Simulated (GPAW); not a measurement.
# Second-order optical response of InP

Aim: the second-order susceptibility of InP, which has no centre of inversion. The cell comes from an older database entry, whose edges can differ from later determinations, mostly by under a per cent.

Method: DFT, PBE, plane-wave PAW (GPAW data sets), scalar-relativistic, independent-particle second-harmonic generation, in GPAW 26.7.0.

Report form: the programs' logs are mostly left out.

The database entry behind the starting cell differs from later determinations by our own check (0.1 to 0.3 % short, probably kX units), so it need not match the best structure at ambient conditions.

## (1) The structure

The structure is cubic, space group F-43m (No. 216). The conventional cell has a = 5.861 Å, b = 5.861 Å, c = 5.861 Å, α = 90.00°, β = 90.00°, γ = 90.00°. Nearest to In lie 4 P at 2.54 Å. Nearest to P lie 4 In at 2.54 Å. Farther neighbours are not listed.

## (2) Ground state

First the ground state: is it a metal or has it a gap?

This step: DFT, PBE, plane-wave PAW (GPAW data sets), scalar-relativistic, ground state (GPAW 26.7.0).

The input, gs.py:

```python
from ase import Atoms
from ase.dft.bandgap import bandgap
from gpaw import GPAW, PW, FermiDirac

atoms = Atoms(['In', 'P'],
              cell=[[0.000000000000, 2.930500000000, 2.930500000000],
                    [2.930500000000, 0.000000000000, 2.930500000000],
                    [2.930500000000, 2.930500000000, 0.000000000000]],
              scaled_positions=[[0.000000000000, 0.000000000000, 0.000000000000],
                                [0.750000000000, 0.750000000000, 0.750000000000]],
              pbc=[True, True, True])
atoms.calc = GPAW(mode=PW(500), xc='PBE', kpts={'size': (7, 7, 7), 'gamma': True},
                  occupations=FermiDirac(0.05), maxiter=150, txt='gs.txt')
print('energy (eV)', atoms.get_potential_energy())
print('Fermi level (eV)', atoms.calc.get_fermi_level())
print('valence electrons', atoms.calc.get_number_of_electrons())
print('gap (eV)', bandgap(atoms.calc, output=None)[0])
print('direct gap (eV)', bandgap(atoms.calc, direct=True, output=None)[0])
atoms.calc.write('gs.gpw')
```

The run is started by

```console
OMP_NUM_THREADS=1 python gs.py
```

The job ended after 8.8 s (1 thread of Arm Neoverse V1, shared host; peak memory 0.14 GiB).

Numbers from this step:

| Quantity | Value |
| --- | --- |
| energy | -8.593 eV |
| Fermi energy | 5.303 eV |
| gap on the k-mesh | 0.7095 eV |
| direct gap on the mesh | 0.7095 eV |
| electrons | 18 |

There is a gap, 0.71 eV on this mesh (points off the mesh can give less).

## (3) Momentum matrix elements

Second-order sums need momentum matrix elements between all pairs of bands on a mesh that isn't folded by the point group.

This step: DFT, PBE, plane-wave PAW (GPAW data sets), scalar-relativistic, bands at fixed density, momentum matrix elements (GPAW 26.7.0).

The input, nlo.py:

```python
from ase.dft.bandgap import bandgap
from gpaw import GPAW, FermiDirac
from gpaw.nlopt.matrixel import make_nlodata

calc = GPAW('gs.gpw').fixed_density(kpts={'size': (10, 10, 10), 'gamma': False}, nbands=27, convergence={'bands': 21},
                                    occupations=FermiDirac(0.001), symmetry={'point_group': False, 'time_reversal': True}, txt='nlo.txt')
print('gap (eV)', bandgap(calc, output=None)[0])
print('direct gap (eV)', bandgap(calc, direct=True, output=None)[0])
print('top band over the Fermi level (eV)', min(calc.get_eigenvalues(kpt=k)[20] for k in range(len(calc.get_ibz_k_points()))) - calc.get_fermi_level())
calc.write('nlo.gpw', mode='all')
make_nlodata('nlo.gpw', ni=0, nf=21).write('mml.npz')
```

The run is started by

```console
OMP_NUM_THREADS=1 python nlo.py
```

Run time: 5.3 min. Hardware: 1 thread; peak memory 0.63 GiB.

Read-outs, printed or worked out from the files:

- direct gap on the mesh: 1.095 eV

## (4) Second-harmonic generation

The second-order response, which needs sums over three bands.

This step: DFT, PBE, plane-wave PAW (GPAW data sets), scalar-relativistic, independent-particle second-harmonic generation (GPAW 26.7.0).

The input, shg.py:

```python
import numpy as np
from gpaw.mpi import world
from gpaw.nlopt.basic import NLOData
from gpaw.nlopt.shg import get_shg

nlodata = NLOData.load('mml.npz', comm=world)
w = np.linspace(0.05, 6, 121)
for pol in ['xyz']:
    x = get_shg(nlodata, freqs=w, eta=0.05, pol=pol, eshift=0, gauge='lg', out_name=f'shg_{pol}.npy')
    np.savetxt(f'shg_{pol}.txt', np.c_[w, x[1].real * 1e12, x[1].imag * 1e12], fmt='%.5g', header='eV, Re and Im chi(2) in pm/V')
```

The run is started by

```console
OMP_NUM_THREADS=1 python shg.py
```

Elapsed: 29 s, on 1 thread; peak memory 0.1 GiB.

Read-outs, printed or worked out from the files:

| Property | Result |
| --- | --- |
| largest chi(2) component at low energy | 184.2 pm/V |
| largest chi(2) at a resonance | 867.6 pm/V |

Sum at mesh points, not converged in k. Table of |χ(2)(−2ω;ω,ω)|, xyz by pump photon energy:

```csv
pump photon energy (eV),"|χ(2)(−2ω;ω,ω)|, xyz (pm/V)"
0.2,193
0.4,234
0.6,202
0.8,437
1.0,261
1.2,562
1.4,546
1.6,377
1.8,115
2.0,375
2.2,590
2.4,699
2.6,584
2.8,484
3.0,103
3.2,206
3.4,95.6
3.6,220
3.8,130
4.0,351
4.2,183
4.4,160
4.6,84.6
4.8,25.3
5.0,81.7
5.2,27.9
5.4,67.5
5.6,22.7
5.8,2.50
6.0,32.7
```

## (5) Shift current

The shift current is the intrinsic part of the bulk photovoltaic effect.

This step: DFT, PBE, plane-wave PAW (GPAW data sets), scalar-relativistic, independent-particle shift current (GPAW 26.7.0).

The input, shift.py:

```python
import numpy as np
from gpaw.mpi import world
from gpaw.nlopt.basic import NLOData
from gpaw.nlopt.shift import get_shift

nlodata = NLOData.load('mml.npz', comm=world)
w = np.linspace(0.0, 8, 121)
for pol in ['xyz']:
    x = get_shift(nlodata, freqs=w, eta=0.2, pol=pol, eshift=0, Etol=0.01, out_name=f'shift_{pol}.npy')
    np.savetxt(f'shift_{pol}.txt', np.c_[w, x[1].real * 1e6], fmt='%.5g', header='eV, sigma in uA/V^2')
```

The run is started by

```console
OMP_NUM_THREADS=1 python shift.py
```

The job ended after 1.9 s (1 thread; peak memory 0.1 GiB).

This step gave:

```
largest shift conductivity in size : 51.70 uA/V²
```

Sum at mesh points, not converged in k. Table of shift-current conductivity, xyz by photon energy:

photon energy (eV), shift-current conductivity, xyz (uA/V²) and a bar:
```
      0.0        0.0 
      0.5        0.8 #
      1.0        5.0 ###
      1.5        5.1 ###
      2.0        8.8 ######
      2.5       16.9 ###########
      3.0       19.2 ############
      3.5       24.3 ###############
      4.0       44.6 ############################
      4.5       47.1 ##############################
      5.0       34.7 ######################
      5.5       31.5 ####################
      6.0       25.3 ################
      6.5       18.1 ###########
      7.0       10.8 #######
      7.5        9.2 ######
      8.0        6.7 ####
```

## (6) What came out

| Item | Value |
| --- | --- |
| largest chi(2) component at low energy (second-harmonic generation, xyz) | 184 pm/V |
| largest shift conductivity in size (shift current) | 51.7 uA/V² |

In words: The largest component at low energy is 184 pm/V; the highest resonance of the components run reaches 868 pm/V on the program's fine grid, a height that hangs on mesh and broadening. Heights and fine structure depend on the k-mesh and the broadening typed. These are independent-particle sums without local fields or excitons, and a gap that is too small makes χ(2) too large.

[Machine, clock and banner lines and Python warnings are left out of the logs.]

[Logs are printed without paths, hosts, clocks, repeated set-up lines and the standing remarks that a program may print on its own settings, such as how far it seeks lower states.]

[Hosts, paths, dates, database ids (printed as entryN), source tags and the programs' standing remarks are cut or masked in the printed files.]
